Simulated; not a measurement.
# V_Zn-H1 (−1) in a 64-atom cell of ZnS (F-43m), part 2 of 2

Aim: the structure, spin and electronic states of V_Zn-H1 in ZnS (F-43m) with charge −1. The model is a cell of 64 host atoms with 1 Zn taken out and 1 H put in.

Plane-wave PAW DFT, LDA; relaxation and single points of a defect supercell at fixed charge in a uniform background.

So far. Step 2 (Relaxing the atoms, LDA): Neighbours of the added atoms: H64: S8 1.38, S31 2.67, S46 2.68 Å.

## Step 3: Single point on the relaxed structure

Level of this step: plane-wave PAW DFT, LDA; single point of a charged defect supercell on the structure relaxed with LDA.

The relaxed structure is kept and the sampling changed to a 2×2×2 shifted mesh. This run also reports how far each state near the gap is spread.

The sampling is now a 2×2×2 shifted mesh.

Contents of qm1.point/input.yaml:

```yaml
crystal:
  checkpoint: "../qm1.relax_smeared.run"
  host: checkpoint
total_charge: -1
basis:
  ecutwfc: 420
  xc_grid: 2
hamiltonian:
  xc: lda
kpoints:
  mp_grid: { grid: [2, 2, 2], shift: [0.5, 0.5, 0.5] }
scf:
  occupations: { method: fermi_dirac, width: 0.01 }
  max_iter: 100
output:
  forces: true
  eigenvalues: true
  charged_corrections:
    epsilon: 6.09
    static_epsilon: 8.64
    defect_position: [0.5, 0.5, 0.5]
  eigenstates: { localisation: true }
  populations: true
  band_densities: [{ bands: [v1, v1] }, { bands: [c1, c1] }]
  write_density: true
  write_potential: true
  volumetric_format: npy
  elf: true
checkpoint:
  write: "../qm1.point.run"
  compress: false
  write_wavefunctions: false
  write_every: 100000
```

Launch:

```bash
> dft run input.yaml --threads 4 --pin off --max-ram 7536MiB --backend cpu --events-out ev --progress --plain --runs-dir out
```

Numbers of over 12 decimals in the logs are rounded to 6 here.

The program printed:

```text
[...]
crystal.checkpoint: the structure is that of <dir>, a `relax` run, at its step 6: its result, under lda at a charge of -1 e; 64 atoms read, 0 with a starting moment; no density is read with it (checkpoint.read); crystal.structure_sha256 for this input is
[...]
Crystal: 64 atoms, lattice volume = 1188.795 Å³
Basis set: ecut = 420 eV, 23127 PW (Γ), exchange–correlation on 144×144×144 points (8 copies of the dense FFT grid, shifted against one another)
Bands: 347, of which v1, the nominal top of the filled ones, is band 283 counted from 1 (282 counted from 0)
Symmetry: 1 space group operations
[...]
k-points: 4 of 8 (time reversal used)
[...]
SCF iter   1: F=—  HF=-128518.817643 eV  |F-HF|=—  |Δ(HF+E_count)|=         —  Δρ=1.34e-2  dr2=1.21e0  ethr=1.77e-3  ⟨swp⟩=6.2  Hψ=5858  notcnv=0  defer=72
[...]
SCF iter  10: F=-128518.394705 eV  HF=-128518.394705 eV  |F-HF|=1.20e-8  |Δ(HF+E_count)|=   3.75e-8  Δρ=1.12e-6  dr2=1.40e-8  ethr=1.77e-11  ⟨swp⟩=17.8  Hψ=11971  notcnv=0
SCF 1 converged in 10 iterations: F = -128518.394705 eV  dr2 = 1.40e-8
[...]
SCF converged after 10 iterations
Free energy (F): -128518.394705 eV
[...]
Internal energy: -128518.394705 eV  (E = F + TS)
E sigma→0 (E₀):  -128518.394705 eV
Fermi energy:    7.627147 eV
[...]
--- Forces (eV/Å), atoms counted from 1 ---
  atom   1  Zn     0.00149595     0.00228183    -0.00214276
  atom   2  Zn     0.00348906    -0.00155329     0.00196694
  [... 5 atoms left out ...]
  atom   8  S     -0.03615600    -0.03808461     0.03727058
  [... 18 atoms left out ...]
  atom  27  Zn    -0.01082215     0.01085372     0.00886700
  [... 3 atoms left out ...]
  atom  31  S      0.04536630    -0.02944893     0.02854646
  [... 10 atoms left out ...]
  atom  42  Zn    -0.00767958     0.00994062     0.01031669
  [... 3 atoms left out ...]
  atom  46  S     -0.02874799    -0.02732459    -0.04614341
  [... 6 atoms left out ...]
  atom  53  S     -0.02815433     0.04515443     0.02901697
  [... 3 atoms left out ...]
  atom  57  Zn     0.00304684     0.00795088    -0.00916700
  atom  58  Zn     0.00930391     0.00750676    -0.00219944
  atom  59  Zn     0.00845102     0.00461606    -0.00766940
  [... 4 atoms left out ...]
  atom  64  H      0.06328281     0.06225984    -0.06195738
  max |Σ_I F_I| component: 1.50e-6 eV/Å
--- Charged-cell corrections in eV (Makov–Payne, q = -1.000 e, ε = 6.090 of the electrons, 8.640 with the ions) ---
[...]
E_corr1          = +0.316646  (monopole, q²α_M/2εL)
  F Makov-Payne    = n/a  (the rows are of the electrons' constant alone; dft place-levels tells what screens the charge)
[...]
--- Band table (eV) ---
[...]
[... further k-points left out ...]
--- Löwdin populations: 64 sites ---
  site symbol       q [e]
     0     Zn     10.7289
     1     Zn     10.7289
  [... 5 atoms left out ...]
     7      S      6.6400
  [... 18 atoms left out ...]
    26     Zn     10.7352
  [... 3 atoms left out ...]
    30      S      7.0369
  [... 10 atoms left out ...]
    41     Zn     10.7352
  [... 3 atoms left out ...]
    45      S      7.0370
  [... 6 atoms left out ...]
    52      S      7.0371
  [... 3 atoms left out ...]
    56     Zn     10.7346
    57     Zn     10.7347
    58     Zn     10.7347
  [... 4 atoms left out ...]
    63      H      0.8236
  spilling = 0.012064 (of n_electrons = 566.000000)
--- Band densities, each state counted as filled ---
  window                                       electrons  max residual (eV)  cut levels
  bands: [v1, v1]                               2.000000             2.2e-9           1
  bands: [c1, c1]                               2.000000             6.3e-5           0
```

Run time: 2.3 min. Hardware: 4 threads of Arm Neoverse V2, shared host; peak memory 4.1 GiB.

Under LDA at a 2×2×2 shifted mesh the largest force component on this structure is 0.06 eV/Å.

From eigenstates.tsv, first k-point; energies on the run's zero. The participation number counts the atoms that a state is spread over, of 64; bands count from 0.

| spin | band | energy (eV) | occupation | participation | largest share on | share |
| --- | --- | --- | --- | --- | --- | --- |
| both | 277 | 5.425 | 2.00 | 36.6 | S13 | 0.06 |
| both | 278 | 5.611 | 2.00 | 41.2 | S16 | 0.04 |
| both | 279 | 5.735 | 2.00 | 31.2 | S53 | 0.09 |
| both | 280 | 5.735 | 2.00 | 31.2 | S46 | 0.11 |
| both | 281 | 6.136 | 2.00 | 16.5 | S31 | 0.19 |
| both | 282 | 6.137 | 2.00 | 16.5 | S53 | 0.16 |
| both | 283 | 9.114 | 0.00 | 60.0 | Zn34 | 0.02 |
| both | 284 | 9.415 | 0.00 | 57.8 | S8 | 0.03 |
| both | 285 | 9.588 | 0.00 | 57.8 | Zn12 | 0.03 |
| both | 286 | 9.645 | 0.00 | 60.1 | Zn20 | 0.02 |
| both | 287 | 9.645 | 0.00 | 60.1 | Zn10 | 0.02 |

Under LDA at the first k-point of a 2×2×2 shifted mesh, the highest filled state is spread over 16 of 64 atoms, and the lowest empty one, 2.98 eV above it, is spread over 60 of 64 atoms.

Löwdin populations of the atoms near the centre, and their excess over far atoms of the same element, which can also hold differences between inequivalent host sites (the log counts sites from 0):

| atom | distance from the centre (Å) | electrons | excess |
| --- | --- | --- | --- |
| H64 | 1.01 | 0.824 | - |
| S31 | 2.17 | 7.037 | -0.031 |
| S46 | 2.17 | 7.037 | -0.031 |
| S53 | 2.18 | 7.037 | -0.031 |
| S8 | 2.39 | 6.640 | -0.428 |
| Zn58 | 3.65 | 10.735 | 0.005 |
| Zn57 | 3.65 | 10.735 | 0.005 |
| Zn59 | 3.66 | 10.735 | 0.005 |

Smooth density of the highest filled band in the ac plane at fractional y = 0.500, through the centre, with atoms of Zn within 0.45 Å of it.

Ten even steps from '_' (0.00 × 1e-2 Å⁻³) to '@' (4.10 × 1e-2 Å⁻³), each cell a mean:
```
::____________________________..__________________________..
____________________________________________________________
____________________________________________________________
____________________________________________________________
____________________________________________________________
____________..##**________________________..**--____________
______________==++..______________________::++::____________
____________________________________________________________
______________________......______::::..____________________
______________________::::..____..::--::____________________
______________________......______......____________________
::________________________________________________________..
..__________________________________________________________
________________________________..::::..____________________
________________________________..::::..____________________
__________________________________..________________________
__________________________________________..::______________
______________....________________________::@@++____________
______________..____________________________--::____________
____________________________________________________________
____________________________________________________________
____________________________________________________________
____________________________________________________________
++..________________________..::__________________________::
```
Columns run along a (10.6 Å), rows up along c (10.6 Å). Atoms in or near the plane, at fractional coordinates: Zn at (0.00, 0.00), Zn at (0.25, 0.25), Zn at (0.00, 0.50), Zn at (0.26, 0.75), Zn at (0.50, 0.00), Zn at (0.75, 0.26), Zn at (0.74, 0.74).

Smooth density of the lowest empty band in the ac plane at fractional y = 0.500, through the centre, with atoms of Zn within 0.45 Å of it.

Values in units of 1e-3 Å⁻³, 13 rows by 16 columns, each cell a mean:
```
1.4 1.8 0.8 0.5 0.5 0.5 1.6 2.3 1.9 2.3 0.9 0.6 0.6 0.6 1.3 1.7
1.4 0.8 0.7 1.2 1.1 0.6 0.6 1.3 1.5 0.7 0.6 1.2 1.5 0.8 0.6 1.1
0.7 0.8 1.7 2.5 1.4 1.3 0.6 0.5 0.6 0.6 1.4 2.1 2.6 2.4 0.9 0.6
0.7 0.9 1.8 1.5 0.6 1.5 0.7 0.4 0.4 0.6 1.6 1.2 0.9 2.4 0.9 0.6
1.3 0.8 0.7 1.3 1.4 0.9 0.6 0.3 0.3 0.5 0.8 1.5 1.7 0.9 0.6 1.0
2.8 2.2 0.9 0.6 0.6 0.6 0.7 0.5 0.4 0.4 0.4 0.5 0.6 0.6 1.3 2.6
0.3 3.2 1.3 0.7 0.6 0.6 1.0 1.4 0.8 0.4 0.3 0.4 0.5 0.8 2.2 1.4
2.6 1.5 0.7 1.0 1.1 0.6 0.7 1.3 0.9 0.6 0.5 0.5 0.6 0.6 1.0 2.2
0.7 0.5 1.1 3.0 3.2 1.9 0.7 0.6 0.6 0.7 0.9 1.4 1.4 0.9 0.5 0.6
0.5 0.8 2.6 1.8 0.5 3.5 1.4 0.7 0.6 0.7 1.5 1.0 0.5 2.1 0.8 0.5
0.6 0.7 1.6 2.8 3.1 2.3 0.9 0.8 0.8 0.6 1.0 1.9 2.5 1.8 0.7 0.6
1.7 0.8 0.6 1.1 1.2 0.6 0.8 2.1 2.5 1.2 0.7 1.0 1.2 0.8 0.8 1.5
0.8 2.0 0.8 0.6 0.5 0.6 2.0 2.1 1.1 2.9 1.1 0.7 0.7 0.8 1.7 1.5
```
Columns run along a (10.6 Å), rows up along c (10.6 Å). Atoms in or near the plane, at fractional coordinates: Zn at (0.00, 0.00), Zn at (0.25, 0.25), Zn at (0.00, 0.50), Zn at (0.26, 0.75), Zn at (0.50, 0.00), Zn at (0.75, 0.26), Zn at (0.74, 0.74).

Valence density in the ac plane at fractional y = 0.500, through the centre, with atoms of Zn within 0.45 Å of it. It is the smooth field of the valence electrons, not physical close to the nuclei.

Ten steps, logarithmic in the rise over the least value, from '0' (0 e/Å³) to '9' (26 e/Å³), each cell a mean:
```
852100000000137862100000000137
321100000000113321100000000113
111110000011111111110000001111
000011111111000000011111111000
000001344210000000011343210000
000002599520000000013798310000
000012588420000000013697310000
000011233211000000011343210000
000111111111100000111111111000
111110000011100000110000001111
532100000000000000000000000125
962100000000000000000000000148
852100000000000000000000000137
321100000000110000000000000113
101110000000000000111000011111
000011111110000000111121111000
000011354210000000012465210000
000012698410000000012798410000
000012687310000000012586310000
000011233110000000011222110000
000111111111000000111000011000
111110000000111111110000001111
532100000000124531100000000124
973100000000148972100000000148
```
Columns run along a (10.6 Å), rows up along c (10.6 Å). Atoms in or near the plane, at fractional coordinates: Zn at (0.00, 0.00), Zn at (0.25, 0.25), Zn at (0.00, 0.50), Zn at (0.26, 0.75), Zn at (0.50, 0.00), Zn at (0.75, 0.26), Zn at (0.74, 0.74).

From the caveats of place-levels on the LDA run of this state at a 2×2×2 shifted mesh, each cut to its opening words:

- charge −1: it parts from the run at its places by a charge that spreads by about 3.2 Å along one vector (1.8 Å or more is wide), by its potential at epsilon 6.09, taken [...]

## Step 4: Summary of results

```json
{
  "charge": "−1",
  "total moment": "none, the run has no spin polarisation",
  "energy gained in the first finished relaxation of this state as set up": "1.19 eV, from the start as set up",
  "largest displacement from the places given at the start": "0.12 Å",
  "atoms nearest to the centre": "H 1.01, S 2.17, S 2.17, S 2.18, S 2.39, Zn 3.65, Zn 3.65, Zn 3.66, Zn 3.68, Zn 3.68, Zn 3.68, Zn 3.68, Zn 3.69, Zn 3.69 Å",
  "highest filled state at the first k-point": "spread over 16 of 64 atoms",
  "lowest empty state at the first k-point": "2.98 eV above it, spread over 60 of 64 atoms"
}
```

What this shows: At charge −1 the cell relaxes by 1.19 eV from its start (a figure that depends in part on that start) in its first finished relaxation; after the last one (LDA) atoms stand up to 0.12 Å from the places given at the start; at the first k-point the highest filled state is spread over 16 of 64 atoms and the lowest empty one lies 2.98 eV above it. place-levels (LDA) holds charge −1 at 0 μB, and puts (0/−1) at 0.17 eV above the valence top, with a gap of 2.13 eV. The energy fell by 1.193 eV from the randomly displaced start; against the sites as typed, S31 ends farthest off, by 0.12 Å, once the mean shift is taken out. Against a neutral run at the same places, place-levels reads the difference in charge as wide (3.18 Å where it is widest against the cell, wide from 1.83 Å); the carrier so read can be that of either run. Limits: LDA makes the gap too small and tends to spread out bound carriers.

[Logs are printed without paths, hosts, clocks, repeated set-up lines and the standing remarks that a program may print on its own settings, such as how far it seeks lower states.]

[Hosts, paths, dates, database ids (printed as entryN), source tags and the programs' standing remarks are cut or masked in the printed files.]

[A defect's name tells the site on which it was built; relaxed atoms can leave that site.]

[For some hosts the program warned that the k-mesh of the response run may be too coarse for force constants and the static dielectric constant; such warnings are not shown here.]
